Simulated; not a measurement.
In doubt: masses and optical values from hybrid runs of this build are listed as unsure (in some of the runs), which bears on the screening that GW takes from such a start.

System: BaH2 (Pnma).

```xyz
12
Lattice="6.7920 0.0000 0.0000 0.0000 4.1680 0.0000 0.0000 0.0000 7.8580" Properties=species:S:1:pos:R:3 pbc="T T T"
Ba    1.7679    1.0420    6.9829
Ba    1.6281    3.1260    3.0539
Ba    5.1639    1.0420    4.8041
Ba    5.0241    3.1260    0.8751
H     0.2921    1.0420    1.3673
H     3.1039    3.1260    5.2963
H     3.6881    1.0420    2.5617
H     6.4999    3.1260    6.4907
H     4.3876    1.0420    7.1783
H     5.8004    3.1260    3.2493
H     0.9916    1.0420    4.6087
H     2.4044    3.1260    0.6797
```

The cell and positions come from the Crystallography Open Database and are kept as given unless a step says otherwise. Spin-orbit coupling is left out unless a run names it.

Gaps computed with an electronic-structure code without a self-energy: HSE06 3.90 eV, r2SCAN 3.36 eV and PBE0 4.61 eV.

Q: What gap should G0W0 on HSE06 give (2×4×2 mesh, 1022 empty bands, screening to 160 eV, PAW set soft_1 files)?

About 5.26 eV: on its mesh the run moves the gap from 4.05 eV by +1.21 eV. Among the scalar-relativistic levels given, PBE0 is nearest (−0.65 eV). Bands and cutoff are finite, so the gap is not at the basis limit. The miss can reach some tenths of an eV and take either sign; the mesh is an error of its own. The 2×4×2 mesh is coarse for this cell (its supercell is 14 Å along the shortest edge). The RPA ε∞ on it, from the HSE06 start, is 3.17, 3.31 and 3.41; such meshes misread the long-range screening, most where the gap is narrow. The many-body steps are scalar-relativistic: spin-orbit coupling is not in them.

Measured cost of this study's runs, whether or not they are used above (BaH2, 12 atoms), all on 1 × NVIDIA H100 80GB HBM3 (shared by up to 6 runs) with 3 threads of AMD EPYC 7R13 (Zen 3), shared host:

| run | level | k-mesh | cutoff | empty bands | screening cutoff | frequencies | wall time |
| --- | --- | --- | --- | --- | --- | --- | --- |
| SCF and bands | HSE06 | 2×4×2 | 420 eV | – | – | – | 30 s |
| SCF and bands | r2SCAN | 4×6×4 | 500 eV | – | – | – | 16 s |
| G0W0 | HSE06 | 2×4×2 | 420 eV | 1022 | 160 eV | contour deformation | 2.8 min |
| SCF and bands | PBE0 | 2×4×2 | 420 eV | – | – | – | 31 s |

[Paths, hosts, dates, memory and timing lines, banners, echoed tables and standing remarks are left out of the program output.]

[Logs are printed without paths, hosts, clocks, repeated set-up lines and the standing remarks that a program may print on its own settings, such as how far it seeks lower states.]

[Runs of the session that timed out or met a known fault of the program may be left out.]

[Cells called generated may have been cut or substituted from an entry of the Crystallography Open Database or the Materials Project.]

[Hosts, paths, dates, database ids (printed as entryN), source tags and the programs' standing remarks are cut or masked in the printed files.]
